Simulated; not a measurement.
# Charge state −2 of O_i (7-fold void) in Li3VO4 (Pmn2_1), part 2 of 2

How does the lattice of Li3VO4 (Pmn2_1) respond to O_i (7-fold void) at charge −2, and which states lie at the filling edge? The model is a cell of 64 host atoms with 1 O put in.

Plane-wave PAW DFT, PBEsol; relaxation and single points of a defect supercell at fixed charge in a uniform background.

So far: Set-up; Relaxing the atoms, PBEsol.

## 2. Relaxing the atoms, PBEsol (continued)

Level of this step: plane-wave PAW DFT, PBEsol; relaxation of all atoms of a defect supercell at fixed charge in a uniform background.

Relaxation path:

| step | energy less that of the first step (eV) | largest force component (eV/Å) |
| --- | --- | --- |
| 1 | 0.0000 | 3.6876 |
| 2 | -2.2208 | 1.6650 |
| 3 | -2.9884 | 1.1193 |
| 4 | -3.1081 | 0.8283 |
| 5 | -3.1938 | 0.3111 |
| 6 | -3.2148 | 0.0638 |
| 7 | -3.2154 | 0.1456 |
| 8 | -3.2176 | 0.0201 |
| 9 | -3.2178 | 0.0064 |

The atoms that moved most (Å, from the sites as typed, ahead of the random displacement, the mean shift of all atoms taken out):

| atom | dx | dy | dz | length |
| --- | --- | --- | --- | --- |
| O65 | 0.000 | -0.396 | -0.161 | 0.427 |
| O37 | 0.001 | -0.405 | -0.021 | 0.406 |
| Li21 | -0.001 | -0.233 | -0.113 | 0.259 |
| O51 | -0.187 | 0.106 | -0.060 | 0.223 |
| O47 | 0.186 | 0.108 | -0.058 | 0.222 |
| Li23 | 0.000 | -0.192 | 0.071 | 0.205 |
| V31 | -0.143 | 0.090 | -0.050 | 0.177 |
| V32 | 0.143 | 0.090 | -0.049 | 0.176 |

The largest force component ends at 0.0064 eV/Å, within the tolerance of 0.02 eV/Å. The energy fell by 3.22 eV, counted from the randomly displaced start.

Neighbours of O65 at the end:

| atom | distance (Å) |
| --- | --- |
| V28 | 1.934 |
| Li9 | 1.965 |
| Li5 | 1.965 |
| O37 | 2.027 |
| Li23 | 2.115 |
| Li4 | 2.161 |
| Li15 | 2.162 |
| O51 | 2.418 |
| O47 | 2.418 |

## 3. Levels and charges at this geometry

The relaxed structure is kept and the sampling changed to a 2×2×2 shifted mesh. This run also reports how far each state near the gap is spread, and the spin density at the nuclei.

The sampling is now a 2×2×2 shifted mesh.

The input, qm2_M2.point/input.yaml:

```yaml
crystal:
  checkpoint: "../qm2_M2.relax.run"
  host: checkpoint
total_charge: -2
basis:
  ecutwfc: 420
  xc_grid: 2
hamiltonian:
  xc: pbesol
kpoints:
  mp_grid: { grid: [2, 2, 2], shift: [0.5, 0.5, 0.5] }
magnetization:
  spin_polarized: true
  initial_magnetization: 2
  spin_locking: { lock_magnetization: hard }
scf:
  occupations: { method: fermi_dirac, width: 0.01 }
  max_iter: 60
output:
  forces: true
  eigenvalues: true
  charged_corrections:
    epsilon: [3.25, 3.13, 3.33]
    static_epsilon: [6.65, 6.29, 7.7]
    defect_position: [0.655866, 0.388351, 0.267515]
  eigenstates: { localisation: true }
  populations: true
  efg: {}
  band_densities: [{ bands: [v1, v1] }, { bands: [c1, c1] }]
  write_density: true
  write_potential: true
  volumetric_format: npy
  elf: true
checkpoint:
  read: "../qm2_M2.relax.run"
  write: "../qm2_M2.point.run"
  compress: false
  write_wavefunctions: false
  write_every: 100000
```

The run is started by

```sh
$ dft run input.yaml --threads 4 --pin off --max-ram 7536MiB --backend cpu --events-out ev --progress --plain --runs-dir out
```

Numbers of over 12 decimals in the logs are rounded to 6 here.

Log:

```text
[...]
crystal.checkpoint: the structure is that of <dir>, a `relax` run, at its step 9: its result, under pbesol at a charge of -2 e; 65 atoms read, 0 with a starting moment; crystal.structure_sha256 for this input is
[...]
Crystal: 65 atoms, lattice volume = 670.475 Å³
Basis set: ecut = 420 eV, 13091 PW (Γ), exchange–correlation on 144×144×144 points (8 copies of the dense FFT grid, shifted against one another)
Bands: 254, of which v1, the nominal top of the filled ones, is band 188 counted from 1 (187 counted from 0)
Symmetry: 1 space group operations
[...]
k-points: 4 of 8 (time reversal used)
[...]
Stability of the state it starts from, as read at its close in the collinear treatment: not read negative (Ritz values of 1 − χ₀K, real part plus size of imaginary part, from 0.42 to 0.77, by its mixing steps under no symmetry); [...]
Starting moments: Σ|m| = 2 μB on 65 of 65 sites; this step starts from the density that it was given
[...]
iter 1 solved again at ethr=9.52e-5 eV; its pass at ethr=3.10e-3 eV (dr2=3.58e-1 eV) is discarded
SCF iter   1: F=—  HF=-46516.951963 eV  |F-HF|=—  |Δ(HF+E_count)|=         —  Δρ=5.42e-3 (↑5.42e-3 ↓1.05e-4)  dr2=3.59e-1  dr2_m=4.51e-2  M=2.000 μB ∫|m|=2.197 μB  β_m=0.30  ethr=9.52e-5  ⟨swp⟩=3.5  Hψ=9617  notcnv=0
[...]
spin=Collinear: Kerker preconditioning applied to the charge; magnetization (m = ρ↑ − ρ↓) channel mixes plain (no charge-response kernel on spin).
SCF iter   2: F=—  HF=-46516.974150 eV  |F-HF|=—  |Δ(HF+E_count)|=   2.22e-2  Δρ=5.59e-3 (↑5.59e-3 ↓1.56e-3)  dr2=4.58e-1  dr2_m=3.15e-2  M=2.000 μB ∫|m|=2.195 μB  β_m=0.22  ethr=9.52e-5  ⟨swp⟩=2.5  Hψ=3660  notcnv=0
[...]
SCF iter  26: F=-46516.946422 eV  HF=-46516.946422 eV  |F-HF|=1.30e-8  |Δ(HF+E_count)|=   1.64e-9  Δρ=8.88e-7 (↑8.88e-7 ↓4.56e-7)  dr2=1.86e-8  dr2_m=1.01e-9  M=2.000 μB ∫|m|=2.167 μB  ethr=2.66e-11  ⟨swp⟩=5.0  Hψ=7401  notcnv=0
SCF 1 converged in 26 iterations: F = -46516.946422 eV  dr2 = 1.86e-8
[...]
SCF converged after 26 iterations
[...]
Magnetization: 2.0000 μB (189.0000 up, 187.0000 down)
Absolute magnetization: 2.1739 μB (∫|ρ↑−ρ↓|, with the PAW one-centre terms)
[...]
Per-site moments (μB) at R_I (Å): [(0.00058617, 0.805296), (0.000158038, 0.791964), (0.000507283, 0.804500), [... 62 left out ...]
Free energy (F): -46516.946422 eV
[...]
Internal energy: -46516.932502 eV  (E = F + TS)
E sigma→0 (E₀):  -46516.939462 eV
Entropy (-TS):   -0.013920 eV (-0.214 meV/atom)
Fermi energy:    6.515177 (↑ 7.262422, ↓ 5.067222) eV
[...]
--- Forces (eV/Å), atoms counted from 1 ---
  atom   1  Li     0.00072583     0.00625171     0.00670051
  atom   2  Li     0.00770193    -0.01006630     0.01118474
  [... 1 atom left out ...]
  atom   4  Li     0.00003687     0.01161330    -0.01167572
  atom   5  Li     0.00209509     0.00897414     0.00006263
  [... 3 atoms left out ...]
  atom   9  Li    -0.00027369     0.00984434    -0.00143759
  [... 5 atoms left out ...]
  atom  15  Li    -0.00346457     0.00590141    -0.01326522
  [... 7 atoms left out ...]
  atom  23  Li    -0.00087391     0.01329422     0.00295930
  [... 4 atoms left out ...]
  atom  28  V      0.00176668    -0.01671220    -0.00476470
  [... 8 atoms left out ...]
  atom  37  O     -0.00020950     0.00400377     0.00831576
  [... 9 atoms left out ...]
  atom  47  O     -0.03456318    -0.01734904     0.01855479
  [... 3 atoms left out ...]
  atom  51  O      0.03286979    -0.01263428     0.01873698
  [... 13 atoms left out ...]
  atom  65  O      0.00017830    -0.03815721     0.02553982
  max |Σ_I F_I| component: 1.24e-5 eV/Å
--- PAW observables at the nuclei: V_zz in 10²¹ V/m², potentials from the cell's mean, atoms counted from 1 ---
  [... 6 lines on atoms farther from the defect left out ...]
  atom   4  Li V_zz =    +0.049706   η = 0.7393   by run symmetry: allowed
            electrostatic potential = -167.731722 V   contact ρ = 93.027760 e/Å³   contact ρ_s (e/Å³): all electrons +0.010372, valence +0.010458
  atom   5  Li V_zz =    -0.130138   η = 0.4398   by run symmetry: allowed
[...]
atom   9  Li V_zz =    -0.129962   η = 0.4471   by run symmetry: allowed
[...]
atom  15  Li V_zz =    +0.048460   η = 0.7799   by run symmetry: allowed
[...]
atom  23  Li V_zz =    +0.121081   η = 0.0338   by run symmetry: allowed
[...]
atom  28  V  V_zz =    -3.953495   η = 0.4696   by run symmetry: allowed
[...]
atom  37  O  V_zz =    +7.107612   η = 0.8612   by run symmetry: allowed
[...]
atom  47  O  V_zz =    +0.715381   η = 0.2388   by run symmetry: allowed
[...]
atom  51  O  V_zz =    +0.712680   η = 0.2209   by run symmetry: allowed
[...]
atom  65  O  V_zz =   +12.312288   η = 0.5867   by run symmetry: allowed
[...]
F Makov-Payne    = n/a  (the rows are of the electrons' constant alone; dft place-levels tells what screens the charge)
[...]
--- Band table (eV; the first three rows and the last of 8) ---
[...]
[... further k-points left out ...]
--- Löwdin populations: 65 sites ---
  site symbol       q [e]    m [muB]
     0     Li      2.2676     0.0015
     1     Li      2.2701     0.0008
  [... 1 atom left out ...]
     3     Li      2.2686     0.0026
     4     Li      2.2707    -0.0024
  [... 3 atoms left out ...]
     8     Li      2.2707    -0.0025
  [... 5 atoms left out ...]
    14     Li      2.2685     0.0025
  [... 7 atoms left out ...]
    22     Li      2.2674     0.0015
  [... 4 atoms left out ...]
    27      V     11.6895     0.0631
  [... 8 atoms left out ...]
    36      O      6.7108     0.4888
  [... 9 atoms left out ...]
    46      O      6.7438     0.0041
  [... 3 atoms left out ...]
    50      O      6.7439     0.0041
  [... 13 atoms left out ...]
    64      O      6.7916     0.5093
  spilling = 0.006376 (of n_electrons = 376.000000)
--- Band densities, each state counted as filled ---
  window                                       electrons  max residual (eV)  cut levels
  bands: [v1, v1]                    1.000000 + 1.000000             9.3e-6           0
  bands: [c1, c1]                    1.000000 + 1.000000             3.2e-5           0
```

Elapsed: 3.1 min, on 4 threads of Arm Neoverse V1, shared host; peak memory 3.7 GiB.

Under PBEsol at a 2×2×2 shifted mesh the largest force component on this structure is 0.10 eV/Å, so it isn't at rest in these settings.

States next to the filling edge at the first k-point, on the run's own zero (eigenstates.tsv). The participation number counts the atoms that a state is spread over, of 65; bands count from 0.

| spin | band | energy (eV) | occupation | participation | largest share on | share |
| --- | --- | --- | --- | --- | --- | --- |
| down | 181 | 3.117 | 1.00 | 23.2 | O50 | 0.09 |
| down | 182 | 3.146 | 1.00 | 22.4 | O36 | 0.09 |
| down | 183 | 3.201 | 1.00 | 14.9 | O58 | 0.17 |
| down | 184 | 3.409 | 1.00 | 5.4 | O58 | 0.36 |
| down | 185 | 3.786 | 1.00 | 6.3 | O65 | 0.28 |
| down | 186 | 4.366 | 1.00 | 3.3 | O65 | 0.52 |
| down | 187 | 5.769 | 0.00 | 3.1 | O65 | 0.40 |
| down | 188 | 7.418 | 0.00 | 9.5 | V25 | 0.21 |
| down | 189 | 7.445 | 0.00 | 11.0 | V31 | 0.18 |
| down | 190 | 7.458 | 0.00 | 11.0 | V26 | 0.20 |
| down | 191 | 7.473 | 0.00 | 11.1 | V26 | 0.19 |
| up | 183 | 3.134 | 1.00 | 22.8 | O36 | 0.10 |
| up | 184 | 3.351 | 1.00 | 5.0 | O58 | 0.40 |
| up | 185 | 3.642 | 1.00 | 6.9 | O58 | 0.25 |
| up | 186 | 4.075 | 1.00 | 3.6 | O65 | 0.50 |
| up | 187 | 4.386 | 1.00 | 3.3 | O65 | 0.39 |
| up | 188 | 7.261 | 0.53 | 10.8 | V29 | 0.15 |
| up | 189 | 7.291 | 0.06 | 10.2 | V27 | 0.20 |
| up | 190 | 7.326 | 0.00 | 6.9 | V27 | 0.33 |
| up | 191 | 7.331 | 0.00 | 9.0 | V27 | 0.22 |
| up | 192 | 7.342 | 0.00 | 9.5 | V26 | 0.25 |
| up | 193 | 7.357 | 0.00 | 8.7 | V26 | 0.24 |

Valence electrons by atom (Löwdin), nearest atoms first, with the excess over far atoms of the same element, which can also hold differences between inequivalent host sites (the log counts sites from 0):

| atom | distance from the centre (Å) | electrons | excess |
| --- | --- | --- | --- |
| O65 | 0.43 | 6.792 | -0.055 |
| Li23 | 1.89 | 2.267 | -0.001 |
| Li4 | 1.91 | 2.269 | 0.000 |
| Li15 | 1.92 | 2.268 | 0.000 |
| V28 | 2.16 | 11.689 | -0.016 |
| Li5 | 2.22 | 2.271 | 0.002 |
| Li9 | 2.22 | 2.271 | 0.002 |
| O47 | 2.29 | 6.744 | -0.103 |

The largest moments in the atoms' spheres: O65 0.43, O37 0.41, V27 0.16, V29 0.12, V30 0.12, V25 0.11 μB.

Isotropic hyperfine couplings from the contact spin densities (Fermi contact term with core polarisation, no dipolar part), the largest:

| atom | isotope | distance from the centre (Å) | contact spin density (e/Å³) | A (MHz) |
| --- | --- | --- | --- | --- |
| O37 | 17O | 2.45 | 0.551 | -24.7 |
| V28 | 51V | 2.16 | -0.273 | -23.8 |
| O65 | 17O | 0.43 | 0.462 | -20.8 |
| V27 | 51V | 5.11 | -0.171 | -14.9 |
| V29 | 51V | 5.01 | -0.134 | -11.7 |
| V30 | 51V | 5.01 | -0.133 | -11.6 |
| V25 | 51V | 4.24 | -0.117 | -10.2 |
| Li21 | 7Li | 4.28 | 0.0608 | 7.8 |
| V26 | 51V | 3.62 | -0.0772 | -6.7 |
| O60 | 17O | 2.46 | 0.0714 | -3.2 |

Spin density in the bc plane at fractional x = 0.656, through the centre, with atoms of Li and V and O within 0.45 Å of it.

Ten even steps from '0' (0.00 e/Å³) to '9' (0.66 e/Å³), each cell a mean:
```
000000000000000000000000000
000000000000000000000000000
000000000000000000000000000
000000000000000000000000000
000000000000000000000000000
000000000000000000000000000
000000000000000000000000000
000000000000000000000000000
110000000000000000000000000
110000000000000000000000000
000000000000000000000000000
000000000000000000000000000
000000000000000000000000000
000000000000000000000000000
000000000000000000000000000
000000000000000000000000000
000000000133000000000000000
000000000297000000000000000
000000000131000000000000000
000000000000000000000000000
000000000000000000000000000
000000000000000000000000000
000000000000000000000000000
000000000000000000000000000
```
Columns run along b (9.6 Å), rows up along c (9.6 Å). Atoms in or near the plane, at fractional coordinates: Li at (0.26, 0.40), Li at (0.75, 0.93), V at (0.50, 0.10), V at (0.98, 0.16), V at (0.51, 0.68), O at (0.17, 0.77), O at (0.94, 0.55), O at (0.45, 0.50), O at (0.93, 0.97), O at (0.15, 0.20), O at (0.67, 0.71), O at (0.37, 0.23).

Electrostatic potential energy in the bc plane at fractional x = 0.656, through the centre, with atoms of Li and V and O within 0.45 Å of it. With pseudopotentials it is smooth inside the atoms' cores, unlike the true potential.

Ten even steps from '0' (-32 eV) to '9' (10 eV), each cell a mean:
```
699999999975799999864686000
999999987899999999621488314
999999855799999999632689999
999999755799999999877899999
999768888999988899889999999
996116999998633574127999999
875128999985111140005999999
433589999983122151038999997
111589999984111378799999984
112589999997334799999999874
335899999994116999999997324
778999999970006999999995116
999999777971028999999997579
999997324897789999998789999
999996214899999999986568999
999997557999999999986568999
999999889854799998888789999
678635999600599973489999986
144001799722787652599999731
112002899988742247899998412
126558999998511137999997312
268999999998411148999998511
789999999985543479999999744
699999999951478899998998200
```
Columns run along b (9.6 Å; values clipped at the 3rd and 97th percentile), rows up along c (9.6 Å). Atoms in or near the plane, at fractional coordinates: Li at (0.26, 0.40), Li at (0.75, 0.93), V at (0.50, 0.10), V at (0.98, 0.16), V at (0.51, 0.68), O at (0.17, 0.77), O at (0.94, 0.55), O at (0.45, 0.50), O at (0.93, 0.97), O at (0.15, 0.20), O at (0.67, 0.71), O at (0.37, 0.23).

ELF in the bc plane at fractional x = 0.656, through the centre, with atoms of Li and V and O within 0.45 Å of it. It is the smooth field of the valence electrons, not physical close to the nuclei.

Ten even steps from '_' (0.07 × 1e-1) to '@' (9.68 × 1e-1), each cell a mean:
```
%%++..__________--##%%%%##++..__::::__..--..--%%##==**
##--______________::****++::____..__..%%@@==::##%%%%%%
--____..::..__::::__....____________..**##::..++####**
____--++**==__::::______________..::....______..::::..
__==##%%%%##--______......______--**####**--__________
::++##%%%%%%**..__..::....----..++%%##%%%%++..________
..--**##%%##++..__......==####==++**==**%%**..________
::----++**++::________--######====####%%##==__________
++**==......__________::++****::--######==..__::--::..
++##++..__________..::--====::....--==--..__::++**++--
::--....::..______--**######**==..________::**%%%%##++
::__..::--::______==%%##==**%%++..________--##%%%%%%##
::__..::::..__..__--%%%%##%%##==..________::**%%%%%%**
______..____**%%==..++**##**==..____________..==**++--
__________..@@@@++__........______....__..--..__....__
______....__----..::======::____::++==....--..________
____--++**++::__::**##%%%%++..::**####++..______....__
....++%%%%%%++..--######%%++..--##%%%%##==____..::....
++::****++%%##..--##%%%%##::..::**%%%%##--____....::++
##==****++%%**..::**##**::::==----****==..______::**##
##--++##%%%%==____..::....++##**--..::..________==####
--..::++++==..____..----::++##**::__..__________::==++
==::......______::++####++----::__::::..____..==++++++
##++..________..==##%%%%##++..__::==--..____--##%%**##
```
Columns run along b (9.6 Å), rows up along c (9.6 Å). Atoms in or near the plane, at fractional coordinates: Li at (0.26, 0.40), Li at (0.75, 0.93), V at (0.50, 0.10), V at (0.98, 0.16), V at (0.51, 0.68), O at (0.17, 0.77), O at (0.94, 0.55), O at (0.45, 0.50), O at (0.93, 0.97), O at (0.15, 0.20), O at (0.67, 0.71), O at (0.37, 0.23).

## 4. Outcome

```
charge                                                                 : −2
total moment                                                           : 2.00 μB, locked in the input
energy over the lowest state of this charge, uncorrected               : 1.96 eV
energy gained in the first finished relaxation of this state as set up : 3.22 eV, from the start as set up
largest displacement from the places given at the start                : 0.43 Å
neighbours of O65                                                      : V 1.93, Li 1.96, Li 1.97, O 2.03, Li 2.12, Li 2.16, Li 2.16 Å
states at the filling edge                                             : filled in part
largest moment in an atom's sphere                                     : 0.43 μB on O65; 1 other comes within a tenth of that
```

At charge −2 the cell relaxes by 3.22 eV from its start (a figure that depends in part on that start) in its first finished relaxation; after the last one (PBEsol) atoms stand up to 0.43 Å from the places given at the start. Another run of this charge, with another spin or start, lies 1.96 eV lower under PBEsol at a 2×2×2 shifted mesh, so this is not the ground state. The energy fell by 3.218 eV from the randomly displaced start; against the sites as typed, O65 ends farthest off, by 0.43 Å, once the mean shift is taken out. Under PBEsol at a 2×2×2 shifted mesh, some levels at the filling edge are filled in part, under a smearing of 0.01 eV. What this leaves open: PBEsol makes the gap too small and tends to spread out bound carriers; force components of up to 0.10 eV/Å remain in a run at the final settings.

[Logs are printed without paths, hosts, clocks, repeated set-up lines and the standing remarks that a program may print on its own settings, such as how far it seeks lower states.]

[Hosts, paths, dates, database ids (printed as entryN), source tags and the programs' standing remarks are cut or masked in the printed files.]

[A defect's name tells the site on which it was built; relaxed atoms can leave that site.]

[For some hosts the program warned that the k-mesh of the response run may be too coarse for force constants and the static dielectric constant; such warnings are not shown here.]
